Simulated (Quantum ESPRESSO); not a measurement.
## BP: electronic free energy of the static lattice less the lowest against volume, fitted and tested on a withheld row

System: BP, 1 B and 1 P in the cell, space group F-43m. From the study “BP (F-43m): the optical phonon under strain”.

Method: DFT LDA, scalar-relativistic, plane waves, PseudoDojo norm-conserving pseudopotentials (Quantum ESPRESSO 7.5). Settings shared by all rows: cutoff 84 Ry, 12×12×12 k-mesh, fixed occupations, SCF threshold 1.00e-12 Ry.

Each row is one run; the cell is scaled evenly and the fractional positions agree within 0.0002.

Computed values, one withheld (times on 4 MPI ranks of Intel Xeon Platinum 8375C at 2.90GHz (Ice Lake), shared host):

```csv
volume (Å³/atom),electronic free energy of the static lattice less the lowest (meV/atom),time
10.615,24.44,5 s
10.954,?,4.6 s
11.293,0.00,4.6 s
11.632,5.29,4.7 s
11.971,20.20,4.5 s
```

**Question.** What electronic free energy of the static lattice less the lowest should the row at volume = 10.954 Å³/atom hold? Fit a suitable law to the other rows.

**Law.** Energy against volume follows the Birch–Murnaghan form, which is a polynomial in the Eulerian strain: second order (which fixes B′ at 4), a parabola in t = (V/11.293)^(−2/3) − 1. In symbols, E = c0 + c1 t + c2 t², with electronic free energy of the static lattice less the lowest in meV/atom.

**Fit.** Least squares on 4 rows gives c0 = -0.014544, c1 = -2.616 and c2 = 13834.2.

```csv
volume (Å³/atom),t,computed,fit,computed − fit
10.615,0.04214,24.44,24.442,-0.002
11.293,0,0.00,-0.015,0.015
11.632,-0.019525,5.29,5.310,-0.020
11.971,-0.038124,20.20,20.192,0.008
```

The slope vanishes at t = 9.45e-5, so the minimum lies at V = 11.293 × (1 + t)^(−3/2) = 11.29 Å³/atom. There B = V d²E/dV² = (4/9)(1 + t)² (d²E/dt²) / V = 175 GPa.

**Prediction.** At volume = 10.954 Å³/atom, t = 0.020527, so the law predicts 5.761 meV/atom. The computed value is 5.82 meV/atom, 0.059 above the prediction. The row lies between fitted rows, so this is an interpolation.

[Host names and launcher messages were left out of these logs when they were recorded.]

[Logs are printed without paths, hosts, clocks, repeated set-up lines and the standing remarks that a program may print on its own settings, such as how far it seeks lower states.]

[Hosts, paths, dates, database ids (printed as entryN), source tags and the programs' standing remarks are cut or masked in the printed files.]
